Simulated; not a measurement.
# Sharvin conductance of Ag (R-3m), part 2 of 2

Is Ag (R-3m) a good ballistic conductor along one low-index direction?

unnamed code; plane-wave DFT, LDA, fully relativistic PAW files, spin-orbit coupling; ballistic transport by layer matching (Landauer), zero bias.

So far. Step 2 (The bulk crystal): The pressure of -12 GPa shows that this functional would shrink the cell, by an amount that the stiffness sets; the lattice is kept as given.

This is not the structure that Ag takes at ambient pressure and room temperature (fcc); it is a model or a phase of other conditions.

**3. Current along the normal of (001) (continued)**

Slowest decay crystal 0 over k1 and k2. At -0.0180 eV from the Fermi level (the log's summary may quote the solved energy on the other side of it), spin spinor.

Ten even steps from '0' (0.000) to '9' (0.785), each cell a mean:
```
0000000000000000244332234443
0000000000000000025788788774
0000000000000000001489999873
0000000000000000000027999972
0000000000000000000001589971
0000000000000000000000048871
0000000000000000000000004772
0000000000000000000000000363
0000000000000000000000000023
0000000000000000000000000001
0000000000000010000000000000
0000000000000000000000000000
0310000000000000000000000000
0362000000000000000000000000
0377200000000000000000000000
0278830000000000000000000000
0179984000000000000000000000
0279998510000000000000000000
0378999873000000000000000000
0378888887510000000000000000
0355543444541000000000000000
0000000000000000000000000000
```
Columns: k1 (b1) from -0.5 to 0.464; rows upwards: k2 (b2) from -0.5 to 0.464.

The program's largest error estimate for it is 4.4 %, from the k-mesh.

By hand: G/A = G0 N/A = 7.748×10⁻⁵ S × 0.7756 / 7.517×10⁻²⁰ m² = 0.800×10¹⁵ S/m², with N the thermal mean of the channels per spin.

**4. Current along the normal of (001), with changed settings**

A repeat with a deliberate mistake in the input, to see how the program answers it.

This step: plane-wave DFT, LDA, fully relativistic PAW files, spin-orbit coupling; ballistic transport by layer matching (Landauer), zero bias; changed: output.transmission.e_range = [1, -1], scf.max_iter = 60.

Contents of input.yaml:

```yaml
crystal:
  lattice:
    - [2.9460943266, 0.0, 0.0]
    - [-1.4730471633, 2.5513925288, 0.0]
    - [1.4730471633, -0.8504641763, 7.20465]
  atoms:
    - { symbol: Ag, position: [0.0, 0.0, 0.0] }
    - { symbol: Ag, position: [0.222281, 0.777719, 0.333157] }
    - { symbol: Ag, position: [0.777719, 0.222281, 0.666843] }
hamiltonian:
  xc: lda
  pseudopotentials: { kind: paw_fr }
scf:
  occupations: { method: fermi_dirac, width: 0.1 }
  max_iter: 60
magnetization:
  noncollinear: true
  spin_orbit: true
kpoints:
  mp_grid: { grid: [15, 15, 6] }
output:
  transmission: { leads: [[0, 0]], kmesh: [28, 28], e_range: [1, -1], de: 0.036 }
```

Launch:

```sh
$ dft run input.yaml --threads 4 --pin off --max-ram 8192MiB --backend cpu --events-out ev --progress --plain --runs-dir out
```

Numbers of over 12 decimals in the logs are rounded to 6 here.

Log:

```text
Error: invalid value for `output.transmission.e_range`: [1, -1] eV must be finite with min < max
```

Wall time 0.21 s (4 threads of Intel Xeon Platinum 8488C (Sapphire Rapids), shared host); peak memory 0.11 GiB.

The input was rejected at the start.

The program's message: “Error: invalid value for `output.transmission.e_range`: [1, -1] eV must be finite with min < max”

The change that led to it: output.transmission.e_range = [1, -1].

**5. Current along the normal of (001), with changed settings (run 2)**

A repeat with a changed input, to see how far the result depends on it.

This step: plane-wave DFT, LDA, fully relativistic PAW files, spin-orbit coupling; ballistic transport by layer matching (Landauer), zero bias; changed: output.transmission.kmesh = [21, 21], output.transmission.temperature = 400.0.

input.yaml, the sections that differ from step 4:

```yaml
scf:
  occupations: { method: fermi_dirac, width: 0.1 }
output:
  transmission:
    leads: [[0, 0]]
    kmesh: [21, 21]
    e_range: [-0.27, 0.27]
    de: 0.036
    temperature: 400.0
# crystal, hamiltonian, magnetization, kpoints: as in step 4
```

Log:

```text
[...]
Crystal: 3 atoms, lattice volume = 54.155 Å³
Basis set: ecut = 420 eV, 1057 PW (Γ)
Bands: 70, of which v1, the nominal top of the filled ones, is band 57 counted from 1 (56 counted from 0)
Symmetry: 4 space group operations + 4 with time reversal
k-points: 368 of 1350
Projection manifold: j_resolved (fully-relativistic pseudo-atomic orbitals)
[...]
SCF iter   1: F=—  HF=-22382.151500 eV  |F-HF|=—  |Δ(HF+E_count)|=         —  Δρ=8.12e-2  dr2=3.86e0  dr2_m=0.00e0 (ungated)  ethr=3.10e-3  |M|=0.00e0 ∫|m|=0.00e0 μB  |m|>n=0.0e0 m-floor=0.0e0 τ_xc=0.0e0  β_m=0.30  ⟨swp⟩=7.8  Hψ=62078  notcnv=0  defer=594
[...]
SCF iter   9: F=-22381.032484 eV  HF=-22381.032484 eV  |F-HF|=1.04e-9  |Δ(HF+E_count)|=   3.26e-8  Δρ=3.00e-6  dr2=4.65e-9  dr2_m=0.00e0 (ungated)  ethr=1.75e-10  |M|=0.00e0 ∫|m|=0.00e0 μB  |m|>n=0.0e0 m-floor=0.0e0 τ_xc=0.0e0  ⟨swp⟩=2.0  Hψ=24869  notcnv=0
SCF 1 converged in 9 iterations: F = -22381.032484 eV  dr2 = 4.65e-9
[...]
transmission: 117 of 1089 steps passed
transmission: 225 of 1089 steps passed
[...]
transmission: 1089 of 1089 steps passed
SCF converged after 9 iterations
Magnetization: |M| = 0.0000 μB,  M = (+0.0000, +0.0000, +0.0000) μB
Absolute magnetization: 0.0000 μB (∫|m|)
  site 0: m = (+0.0000, +0.0000, +0.0000) μB, |m| = 0.0000 μB  (R = 1.21 Å)
  site 1: m = (+0.0000, +0.0000, +0.0000) μB, |m| = 0.0000 μB  (R = 1.21 Å)
  site 2: m = (+0.0000, +0.0000, +0.0000) μB, |m| = 0.0000 μB  (R = 1.21 Å)
Free energy (F): -22381.032484 eV
[...]
Internal energy: -22381.003280 eV  (E = F + TS)
E sigma→0 (E₀):  -22381.017882 eV
Entropy (-TS):   -0.029204 eV (-9.735 meV/atom)
Fermi energy:    15.733191 eV
[...]
--- Band table (eV; the first three rows and the last of 368) ---
  k-point 0: bands = [... 53 lower, 12.6344, 12.6418, 12.6418, 12.6884, 12.6884, 12.7306, 12.7306, 23.2541, ... 9 higher]
  k-point 1: bands = [... 53 lower, 12.5451, 12.5672, 12.5672, 12.8035, 12.8035, 13.6482, 13.6482, 21.3450, ... 9 higher]
  k-point 2: bands = [... 53 lower, 12.4061, 12.6285, 12.6285, 12.8727, 12.8727, 14.7810, 14.7810, 19.7235, ... 9 higher]
  k-point 367: bands = [... 53 lower, 13.1031, 15.5553, 15.5553, 15.7731, 15.7731, 17.5814, 17.5814, 20.0503, ... 9 higher]
--- Transmission ---
  basis      : 61 plane waves across, 9 finite elements along
  points     : 121, standing for a mesh of 21 x 21
[...]
crystal 0  : Ag3, at the sites [0, 0], period 7.2046 Å: whole cells are its period
[...]
filled         : 28.2 meV over the level at which it is neutral
    channels       : 1.632653e0 of both spins
[...]
slowest decay  : 0.0366 /Å at (0.4762, 0.4762)
```

The job ended after 3.1 min (4 threads; peak memory 1.9 GiB).

Residual by cycle:

cycle, log10 residual and a bar from the least value:
```
        1        0.6 ##############################
        2        0.1 ############################
        3       -1.3 ########################
        4       -3.0 ##################
        5       -3.8 ###############
        6       -4.8 ############
        7       -6.2 #######
        8       -6.9 #####
        9       -8.3
```

The run finished with changed settings (output.transmission.kmesh = [21, 21] and output.transmission.temperature = 400.0); it serves as a test.

Side by side:

| quantity | this run | sound run | difference |
| --- | --- | --- | --- |
| ballistic conductance of the lead (S/m²) | 8.402e14 | 7.995e14 | 4.1e13 |
| lead conductance per cell (G₀) | 0.81513 | 0.77564 | 0.0395 |

**6. Outcome**

```json
{
  "Sharvin conductance along the normal of (001)": "8.0e14 S/m²"
}
```

In words: Ag (R-3m) conducts ballistically at 0.80×10¹⁵ S/m² along the one direction obtained, below copper's free-electron value, G0 k_F²/4π = 1.14×10¹⁵ S/m² for k_F = 1.36 Å⁻¹. This is a form of Ag that a database lists, not the one stable at room conditions. One direction alone gave a result, so the anisotropy and an average ρλ aren't obtained. A ballistic conductance counts channels; it says nothing of how often electrons scatter.

[Logs are printed without paths, hosts, clocks, repeated set-up lines and the standing remarks that a program may print on its own settings, such as how far it seeks lower states.]

[Hosts, paths, dates, database ids (printed as entryN), source tags and the programs' standing remarks are cut or masked in the printed files.]
